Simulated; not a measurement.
# TaSF3 (model structure) sheet: optical absorption

Wanted: the polarisability per area and the absorbance of a TaSF3 (model structure) sheet. The cell was made here by substitution or stacking, whether or not such a phase is known.

Method: DFT, PBE, plane-wave PAW, default files, scalar-relativistic, independent-particle optical response without local fields.

## Step 1: Set-up

The cell holds 5 atoms: 1 Ta, 1 S and 3 F. Cell: a = 4.459 Å, b = 6.130 Å, c = 32.072 Å, α = 90.0°, β = 90.0°, γ = 43.3°. All O replaced by S in a single layer of TaOF3. Vacuum lies along c. The height across the vacuum is the one that the program set for its solve, not the one typed.

## Step 2: Relaxation

Spectra hang on bond lengths, so the cell is first brought to its minimum.

This step: DFT, PBE, plane-wave PAW, default files, scalar-relativistic, relaxation.

input.yaml reads:

```yaml
crystal:
  lattice:
    - [4.45900539, 0.0, 0.0]
    - [4.45900539, 4.20717133, 0.0]
    - [0.0, 0.0, 19.80747082]
  atoms:
    - { symbol: Ta, position: [0.0, 0.0, 0.5] }
    - { symbol: S, position: [0.5, 0.5, 0.5] }
    - { symbol: F, position: [0.0, 0.0, 0.60440076] }
    - { symbol: F, position: [0.5, 0.0, 0.5] }
    - { symbol: F, position: [0.0, 0.0, 0.39559924] }
  periodic: [true, true, false]
kpoints:
  mp_grid: { grid: [9, 9, 1] }
scf:
  occupations: { method: fermi_dirac, width: 0.05 }
hamiltonian:
  xc: pbe
  pseudopotentials: { kind: paw }
output:
  forces: true
  stress: true
relax:
  f_tol: 0.02
  max_steps: 50
  cell: {}
```

Run with:

```console
> dft run input.yaml --threads 4 --pin off --max-ram 8192MiB --backend cpu --events-out ev --progress --plain --runs-dir out
```

Numbers of over 12 decimals in the logs are rounded to 6 here.

What it wrote:

```text
Warning: crystal.periodic: the lattice vector that does not repeat stood 0.000° off the slab's normal, 19.807 Å along it as the deck builds it. The run solves the slab on a vector along the normal, 32.072 Å long, with every atom where it was (on the deck's vector they left 15.67 Å outside them, and the widest stretch free of ions among them is 2.07 Å). A fractional position that the run reports is one of the run's ce [...]
crystal.periodic: the lattice vector that does not repeat stood 0.000° off the slab's normal, 19.807 Å along it as the deck builds it. The run solves the slab on a vector along the normal, 32.072 Å long, with every atom where it was (on the deck's vector they left 15.67 Å outside them, and the widest stretch free of ions among them is 2.07 Å). A fractional position that the run reports is one of the run's cell, which [...]
Engine: dft, x86_64-unknown-linux-gnu
Pseudopotentials: kind: paw
Pseudopotential: Ta, paw, valence charge 13, recommended cutoff 420 eV (normal), Ta.paw
Pseudopotential: S, paw, valence charge 6, recommended cutoff 420 eV (normal), S.paw
Pseudopotential: F, paw, valence charge 7, recommended cutoff 420 eV (normal), F.paw
Functional definition: PBE
  parameter kappa = 0.804
  parameter beta = 0.066725
  exchange = pbe_x(kappa = kappa, mu = beta*pi^2/3)
  correlation = pbe_c(beta = beta)
Crystal: 5 atoms, lattice volume = 601.658 Å³
Basis set: ecut = 420 eV, 11727 PW (Γ), exchange–correlation on 60×90×432 points (8 copies of the dense FFT grid, shifted against one another)
Bands: 25, of which v1, the nominal top of the filled ones, is band 20 counted from 1 (19 counted from 0)
Symmetry: 8 space group operations
Space group: Pmmm (ITA 47), of the structure as read, at distance tolerance 8.4e-5 Å
k-points: 25 of 81
Non-local potential: Ta, projectors of the file, l = 0: 3, l = 1: 2, l = 2: 2, l = 3: 1
Non-local potential: S, projectors of the file, l = 0: 2, l = 1: 2, l = 2: 2
Non-local potential: F, projectors of the file, l = 0: 2, l = 1: 2, l = 2: 1
PAW form: soft (Blöchl's): semilocal exchange-correlation on the pseudo side does not see the compensation charge
PAW one-centre angular grid: Ta, 590 points (default); XC on 64 Gauss nodes
PAW one-centre angular grid: S, 110 points (default); XC on 64 Gauss nodes
PAW one-centre angular grid: F, 110 points (default); XC on 64 Gauss nodes
Initial density: superposition of atomic densities (neutral atoms: chi_scale 0, normalization atom), corrected by the library's trained network
Initial wavefunctions: pseudopotential atomic-orbital guess
Functional: x = pbe(κ = 0.804, μ = 0.219515), c = pbe(β = 0.066725)
SCF iter   1: F=—  HF=-13260.374089 eV  |F-HF|=—  |Δ(HF+E_count)|=         —  Δρ=2.63e-3  dr2=3.46e-2  ethr=1.77e-3  ⟨swp⟩=12.1  Hψ=4443  notcnv=0
preconditioner: auto → Resta (q_TF=auto, 1.737 Å⁻¹)  ε∞=2.0  [insulator: Δε(μ)=0.471 eV  Ē_g=7.735 eV  σ=0.050 eV  W_gap=0.98  n_scr=56 (ndim 8)  ℏωp=7.7 eV  f_vac=0.833  D(μ)=0.02/eV (n_scr^D=0)  ε∞_Penn≈2.0  vacuum switching on, ρ_ref=4.3e-3 e/Å³]
SCF iter   2: F=—  HF=-13260.369422 eV  |F-HF|=—  |Δ(HF+E_count)|=   4.67e-3  Δρ=1.19e-3  dr2=7.64e-3  ethr=8.65e-5  ⟨swp⟩=3.8  Hψ=1736  notcnv=0  defer=16
SCF iter   3: F=—  HF=-13260.371001 eV  |F-HF|=—  |Δ(HF+E_count)|=   1.58e-3  Δρ=6.94e-4  dr2=2.57e-3  ethr=1.91e-5  ⟨swp⟩=2.2  Hψ=1117  notcnv=0  defer=16
SCF iter   4: F=—  HF=-13260.372333 eV  |F-HF|=—  |Δ(HF+E_count)|=   1.33e-3  Δρ=4.44e-4  dr2=1.08e-3  ethr=6.41e-6  ⟨swp⟩=3.5  Hψ=1399  notcnv=0  defer=16
SCF iter   5: F=—  HF=-13260.372168 eV  |F-HF|=—  |Δ(HF+E_count)|=   1.65e-4  Δρ=8.00e-5  dr2=3.16e-5  ethr=2.71e-6  ⟨swp⟩=2.2  Hψ=837  notcnv=0  defer=16
SCF iter   6: F=—  HF=-13260.372099 eV  |F-HF|=—  |Δ(HF+E_count)|=   6.88e-5  Δρ=6.89e-5  dr2=1.85e-5  ethr=7.91e-8  ⟨swp⟩=3.3  Hψ=1337  notcnv=0  defer=16
SCF iter   7: F=—  HF=-13260.372095 eV  |F-HF|=—  |Δ(HF+E_count)|=   4.48e-6  Δρ=1.25e-5  dr2=5.30e-7  ethr=4.62e-8  ⟨swp⟩=2.4  Hψ=1005  notcnv=0  defer=16
SCF iter   8: F=-13260.372095 eV  HF=-13260.372095 eV  |F-HF|=1.03e-8  |Δ(HF+E_count)|=   7.79e-9  Δρ=2.99e-6  dr2=2.93e-8  ethr=2.50e-10  ⟨swp⟩=7.8  Hψ=3310  notcnv=0
SCF 1 converged in 8 iterations: F = -13260.372095 eV  dr2 = 2.93e-8
  greatest PAW one-centre occupation: 0.999 electrons in one spin orbital (limit 2), on the Ta atom at site 0 (counted from 0), in its partial waves of l = 0
relax step   1: F+E_penalty+E_count = -13260.37209485 eV  Δ(F+E_penalty+E_count) = +0.000e0 eV  max|allowed force component| = 3.028e0 eV/Å  Δτ_max = 0.0000 Å  P = +9.569 N/m  Ω = 601.658 Å³  fix = [c, alpha, beta]  reactions: c +0.000 N/m  (8 SCF iters, dr2 threshold 1.00e-7 eV, accepted)
Crystal: 5 atoms, lattice volume = 622.073 Å³
Basis set: ecut = 420 eV, 12275 PW (Γ), exchange–correlation on 60×90×432 points (8 copies of the dense FFT grid, shifted against one another)
Initial density: handed on by an earlier stage of this run
Initial wavefunctions: those handed on with the density
iter 1 solved again at ethr=5.55e-4 eV; its pass at ethr=3.10e-3 eV (dr2=2.22e-1 eV) is discarded
SCF iter   1: F=—  HF=-13262.197588 eV  |F-HF|=—  |Δ(HF+E_count)|=         —  Δρ=6.36e-3  dr2=2.23e-1  ethr=5.55e-4  ⟨swp⟩=2.0  Hψ=4834  notcnv=0
preconditioner: auto → Resta (q_TF=auto, 1.727 Å⁻¹)  ε∞=1.9  [insulator: Δε(μ)=0.855 eV  Ē_g=8.198 eV  σ=0.050 eV  W_gap=1.00  n_scr=52 (ndim 8)  ℏωp=7.6 eV  f_vac=0.836  D(μ)=0.00/eV (n_scr^D=0)  ε∞_Penn≈1.9  vacuum switching on, ρ_ref=4.9e-3 e/Å³]
SCF iter   2: F=—  HF=-13262.128420 eV  |F-HF|=—  |Δ(HF+E_count)|=   6.92e-2  Δρ=3.28e-3  dr2=3.58e-2  ethr=5.55e-4  ⟨swp⟩=2.8  Hψ=1044  notcnv=0
SCF iter   3: F=—  HF=-13262.125332 eV  |F-HF|=—  |Δ(HF+E_count)|=   3.09e-3  Δρ=2.47e-3  dr2=3.44e-2  ethr=8.95e-5  ⟨swp⟩=3.2  Hψ=1585  notcnv=0  defer=15
SCF iter   4: F=—  HF=-13262.118168 eV  |F-HF|=—  |Δ(HF+E_count)|=   7.16e-3  Δρ=3.71e-4  dr2=3.96e-4  ethr=8.60e-5  ⟨swp⟩=2.3  Hψ=1027  notcnv=0  defer=16
SCF iter   5: F=—  HF=-13262.118206 eV  |F-HF|=—  |Δ(HF+E_count)|=   3.75e-5  Δρ=1.08e-4  dr2=4.92e-5  ethr=9.91e-7  ⟨swp⟩=3.5  Hψ=1403  notcnv=0  defer=16
SCF iter   6: F=—  HF=-13262.118205 eV  |F-HF|=—  |Δ(HF+E_count)|=   4.92e-7  Δρ=3.82e-5  dr2=6.16e-6  ethr=1.23e-7  ⟨swp⟩=2.7  Hψ=1143  notcnv=0  defer=16
SCF iter   7: F=-13262.118206 eV  HF=-13262.118206 eV  |F-HF|=1.64e-7  |Δ(HF+E_count)|=   6.02e-7  Δρ=9.99e-6  dr2=4.02e-7  ethr=1.25e-9  ⟨swp⟩=5.3  Hψ=3553  notcnv=0
SCF 2 converged in 7 iterations: F = -13262.118206 eV  dr2 = 4.02e-7
[...]
SCF iter   4: F=—  HF=-13262.808596 eV  |F-HF|=—  |Δ(HF+E_count)|=   1.26e-3  Δρ=2.11e-4  dr2=1.79e-4  ethr=1.49e-5  ⟨swp⟩=2.4  Hψ=1083  notcnv=0  defer=4
SCF iter   5: F=—  HF=-13262.808504 eV  |F-HF|=—  |Δ(HF+E_count)|=   9.20e-5  Δρ=1.06e-4  dr2=5.94e-5  ethr=4.48e-7  ⟨swp⟩=3.2  Hψ=1262  notcnv=0  defer=4
SCF iter   6: F=—  HF=-13262.808494 eV  |F-HF|=—  |Δ(HF+E_count)|=   9.50e-6  Δρ=3.01e-5  dr2=4.88e-6  ethr=1.48e-7  ⟨swp⟩=2.4  Hψ=988  notcnv=0  defer=4
SCF iter   7: F=-13262.808494 eV  HF=-13262.808494 eV  |F-HF|=2.50e-8  |Δ(HF+E_count)|=   2.99e-7  Δρ=1.01e-5  dr2=3.16e-7  ethr=1.25e-9  ⟨swp⟩=5.3  Hψ=3592  notcnv=0
SCF 3 converged in 7 iterations: F = -13262.808494 eV  dr2 = 3.16e-7
relax step   3: F+E_penalty+E_count = -13262.80849380 eV  Δ(F+E_penalty+E_count) = -6.903e-1 eV  max|allowed force component| = 5.296e-1 eV/Å  Δτ_max = 0.0491 Å  P = +1.264 N/m  Ω = 618.230 Å³  energy of the carried Pulay correction = -6.791e-3 eV  fix = [c, alpha, beta]  reactions: c +0.000 N/m  (7 SCF iters, dr2 threshold 5.00e-7 eV, accepted)
[...]
relax step   4: F+E_penalty+E_count = -13262.88137043 eV  Δ(F+E_penalty+E_count) = -7.288e-2 eV  max|allowed force component| = 7.083e-1 eV/Å  Δτ_max = 0.0407 Å  P = +0.287 N/m  Ω = 615.019 Å³  energy of the carried Pulay correction = -5.490e-3 eV  fix = [c, alpha, beta]  reactions: c +0.000 N/m  (7 SCF iters, dr2 threshold 5.00e-7 eV, accepted)
[...]
relax step   5: F+E_penalty+E_count = -13262.90212317 eV  Δ(F+E_penalty+E_count) = -2.075e-2 eV  max|allowed force component| = 1.973e-2 eV/Å  Δτ_max = 0.0268 Å  P = -0.062 N/m  Ω = 620.335 Å³  energy of the carried Pulay correction = -7.641e-3 eV  fix = [c, alpha, beta]  reactions: c -0.000 N/m  (6 SCF iters, dr2 threshold 5.00e-7 eV, accepted)
[...]
relax step   6: F+E_penalty+E_count = -13262.90261148 eV  Δ(F+E_penalty+E_count) = -4.883e-4 eV  max|allowed force component| = 6.995e-3 eV/Å  Δτ_max = 0.0005 Å  P = +0.008 N/m  Ω = 619.467 Å³  energy of the carried Pulay correction = -7.291e-3 eV  fix = [c, alpha, beta]  reactions: c +0.000 N/m  (6 SCF iters, dr2 threshold 2.79e-8 eV, accepted)
[...]
relax step   7: F+E_penalty+E_count = -13262.98560872 eV  Δ(F+E_penalty+E_count) = -8.300e-2 eV  max|allowed force component| = 1.237e-2 eV/Å  Δτ_max = 0.0000 Å  P = +0.725 N/m  Ω = 619.467 Å³  fix = [c, alpha, beta]  reactions: c +0.000 N/m  stress off target by 1.42e0 N/m on what of the cell is left free  SCF on the basis re-selected at this cell (its energy is not comparable with the rows above)  (9 SCF iters)
[...]
relax step   8: F+E_penalty+E_count = -13262.99150848 eV  Δ(F+E_penalty+E_count) = -5.900e-3 eV  max|allowed force component| = 2.562e-3 eV/Å  Δτ_max = 0.0008 Å  P = +0.104 N/m  Ω = 624.351 Å³  energy of the carried Pulay correction = -2.048e-3 eV  fix = [c, alpha, beta]  reactions: c +0.000 N/m  (6 SCF iters, dr2 threshold 5.00e-7 eV, accepted)
[...]
relax step   9: F+E_penalty+E_count = -13262.99129298 eV  Δ(F+E_penalty+E_count) = +2.155e-4 eV  max|allowed force component| = 7.116e-4 eV/Å  Δτ_max = 0.0003 Å  P = +0.001 N/m  Ω = 625.223 Å³  energy of the carried Pulay correction = -2.425e-3 eV  fix = [c, alpha, beta]  reactions: c +0.000 N/m  (5 SCF iters, dr2 threshold 4.71e-8 eV, accepted)
iter 1 solved again at ethr=4.49e-7 eV; its pass at ethr=3.10e-3 eV (dr2=1.80e-4 eV) is discarded
SCF iter   1: F=—  HF=-13262.993114 eV  |F-HF|=—  |Δ(HF+E_count)|=         —  Δρ=4.84e-5  dr2=1.69e-6  ethr=4.49e-7  ⟨swp⟩=5.4  Hψ=6781  notcnv=0
preconditioner: auto → Resta (q_TF=auto, 1.725 Å⁻¹)  ε∞=1.8  [insulator: Δε(μ)=0.488 eV  Ē_g=8.682 eV  σ=0.050 eV  W_gap=0.98  n_scr=56 (ndim 8)  ℏωp=7.6 eV  f_vac=0.835  D(μ)=0.01/eV (n_scr^D=0)  ε∞_Penn≈1.8  vacuum switching on, ρ_ref=5.5e-3 e/Å³]
SCF iter   2: F=—  HF=-13262.993633 eV  |F-HF|=—  |Δ(HF+E_count)|=   5.19e-4  Δρ=2.25e-5  dr2=6.71e-7  ethr=4.21e-9  ⟨swp⟩=3.2  Hψ=1438  notcnv=0
SCF iter   3: F=—  HF=-13262.993857 eV  |F-HF|=—  |Δ(HF+E_count)|=   2.24e-4  Δρ=1.19e-5  dr2=1.94e-7  ethr=1.68e-9  ⟨swp⟩=2.5  Hψ=1081  notcnv=0
SCF iter   4: F=—  HF=-13262.993962 eV  |F-HF|=—  |Δ(HF+E_count)|=   1.05e-4  Δρ=2.17e-6  dr2=1.78e-8  ethr=4.85e-10  ⟨swp⟩=2.8  Hψ=1158  notcnv=0
SCF iter   5: F=—  HF=-13262.993967 eV  |F-HF|=—  |Δ(HF+E_count)|=   5.11e-6  Δρ=6.87e-7  dr2=1.89e-9  ethr=4.44e-11  ⟨swp⟩=2.6  Hψ=1102  notcnv=0
SCF iter   6: F=—  HF=-13262.993968 eV  |F-HF|=—  |Δ(HF+E_count)|=   1.08e-6  Δρ=2.01e-7  dr2=9.88e-11  ethr=4.73e-12  ⟨swp⟩=3.0  Hψ=1138  notcnv=0
SCF iter   7: F=—  HF=-13262.993968 eV  |F-HF|=—  |Δ(HF+E_count)|=   2.19e-7  Δρ=7.00e-8  dr2=2.86e-11  ethr=1.00e-12  ⟨swp⟩=9.9  Hψ=4169  notcnv=0
SCF iter   8: F=-13262.993968 eV  HF=-13262.993968 eV  |F-HF|=3.49e-9  |Δ(HF+E_count)|=   5.01e-9  Δρ=2.03e-8  dr2=1.32e-12  ethr=1.00e-12  ⟨swp⟩=7.2  Hψ=3240  notcnv=0
SCF 10 converged in 8 iterations: F = -13262.993968 eV  dr2 = 1.32e-12
relax step  10: F+E_penalty+E_count = -13262.99396837 eV  Δ(F+E_penalty+E_count) = -2.675e-3 eV  max|allowed force component| = 3.477e-4 eV/Å  Δτ_max = 0.0000 Å  P = +0.015 N/m  Ω = 625.223 Å³  fix = [c, alpha, beta]  reactions: c +0.000 N/m  stress off target by 3.48e-2 N/m on what of the cell is left free  SCF on the basis re-selected at this cell (its energy is not comparable with the rows above)  (8 SCF iters)
basis re-selected at this cell: Δ(F+E_penalty+E_count) = -2.675e-3 eV, ΔP = +0.014 N/m vs the last step (what re-selecting the basis moved, of the pressure what is left beyond the Pulay correction that the steps carried, after the strain that the cell walked since its last selection, with what the two solves' SCF thresholds leave and, on support functions, any second-order correction that the steps lacked; it is no m [...]
SCF converged after 8 iterations
Free energy (F): -13262.993968 eV
Harris-Foulkes:  -13262.993968 eV  (|F-HF|=3.49e-9)
Internal energy: -13262.993818 eV  (E = F + TS)
E sigma→0 (E₀):  -13262.993893 eV
Entropy (-TS):   -0.000151 eV (-0.030 meV/atom)
Fermi energy:    -7.460278 eV
--- Per-component energies (eV) ---
  E_band       = -917.886281
  E_kinetic    = 1083.681369
  E_local      = -53271.137460  (includes V_loc(G=0)·N_el)
  E_nonlocal   = 261.827744
  E_hartree    = 25957.878435
  E_xc         = -551.196163
  E_vxc        = -593.110639  (∫ρ·V_xc dr)
  E_paw        = -9597.617275  (= ΣΔE_a)
  E_vpaw       = -314.910595  (= ΣTr[D̂ρ^β])
  E_aug_tail   = 0.006377  (compensation charges beyond the density's cutoff)
  E_ewald      = 22853.563157
  E_smearing   = -0.000151  (= −TS)
  E_closure    = -0.000000  (closes the sum)
  Σ components = -13262.993968   (vs F -13262.993968, Δ=0.00e0)
--- Forces (eV/Å), atoms counted from 1 ---
  atom   1  Ta     0.00000000     0.00000000     0.00000000
  atom   2  S     -0.00000000     0.00000000     0.00000000
  atom   3  F      0.00000000    -0.00000000    -0.00034772
  atom   4  F      0.00000000    -0.00000000     0.00000000
  atom   5  F      0.00000000     0.00000000     0.00034772
  max |Σ_I F_I| component: 6.31e-29 eV/Å
--- 2D stress c σ (N/m, compression-positive) ---
       -0.004974      -0.000000       0.000000
       -0.000000       0.034764      -0.000000
        0.000000      -0.000000       0.000000
  P = ½ c Tr σ = 0.0149 N/m
--- Relaxed structure (8 steps of the walk, 8 accepted, 2 SCFs on fresh bases) ---
  F+E_penalty+E_count = -13262.99396837 eV   max|allowed force component| = 3.477e-4 eV/Å   (the final SCF, on the basis selected at the relaxed cell)
  cell:  # Å, volume = 625.2233 Å³
    - [4.088649, 0, 0]
    - [4.088649, 4.767974, 0]
    - [0, 0, 32.071660]
  atoms:
    - { symbol: Ta, position: [0, 0, 0.308800] }
    - { symbol: S, position: [0.500000, 0.500000, 0.308800] }
    - { symbol: F, position: [0, 0, 0.367614] }
    - { symbol: F, position: [0.500000, 0, 0.308800] }
    - { symbol: F, position: [0, 0, 0.249986] }
```

Wall time 42 s (4 threads of Intel Xeon 6975P-C (Granite Rapids), shared host); peak memory 1 GiB; 2.5 min of CPU time.

With the open boundary the program solves in a cell lengthened to 32.1 Å along the normal; volumes below are of that cell.

The steps of the relaxation:

```
step  energy less that of the first step (eV)  largest force component (eV/Å)  volume (Å³)
   1                                   0.0000                          3.0276       601.66
   2                                  -1.7461                          0.7156       622.07
   3                                  -2.4364                          0.5296       618.23
   4                                  -2.5093                          0.7083       615.02
   5                                  -2.5300                          0.0197       620.34
   6                                  -2.5305                          0.0070       619.47
  7*                                  -2.6135                          0.0124       619.47
   8                                  -2.6194                          0.0026       624.35
   9                                  -2.6192                          0.0007       625.22
 10*                                  -2.6219                          0.0003       625.22
```

Relaxation steps marked * repeat the geometry before them on a plane-wave basis chosen anew for their cell, so energy and pressure can jump there.

The run keeps the 8 symmetry operations that it works with, so distortions that break them were not tested.

```
cell as run  before  after   change
      a (Å)   4.459  4.089   -8.3 %
      b (Å)   6.130  6.281   +2.5 %
      γ (°)   43.34  49.39  +14.0 %
```

The atoms that moved most (Å, along periodic axes as changes of fractional coordinates times the final cell, across vacuum about the mean position):

```
atom     dx     dy      dz  length
  F5  0.000  0.000   0.182   0.182
  F3  0.000  0.000  -0.182   0.182
```

Final coordinates:

```xyz
5
Lattice="4.0886 0.0000 0.0000 4.0886 4.7680 0.0000 0.0000 0.0000 32.0717" Properties=species:S:1:pos:R:3
Ta    0.0000    0.0000    9.9037
S     4.0886    2.3840    9.9037
F     0.0000    0.0000   11.7900
F     2.0443    0.0000    9.9037
F     0.0000    0.0000    8.0175
```

The relaxation ends with a largest force component of 3.5e-4 eV/Å.

[end of part 1 of 3]

[Logs are printed without paths, hosts, clocks, repeated set-up lines and the standing remarks that a program may print on its own settings, such as how far it seeks lower states.]

[Hosts, paths, dates, database ids (printed as entryN), source tags and the programs' standing remarks are cut or masked in the printed files.]
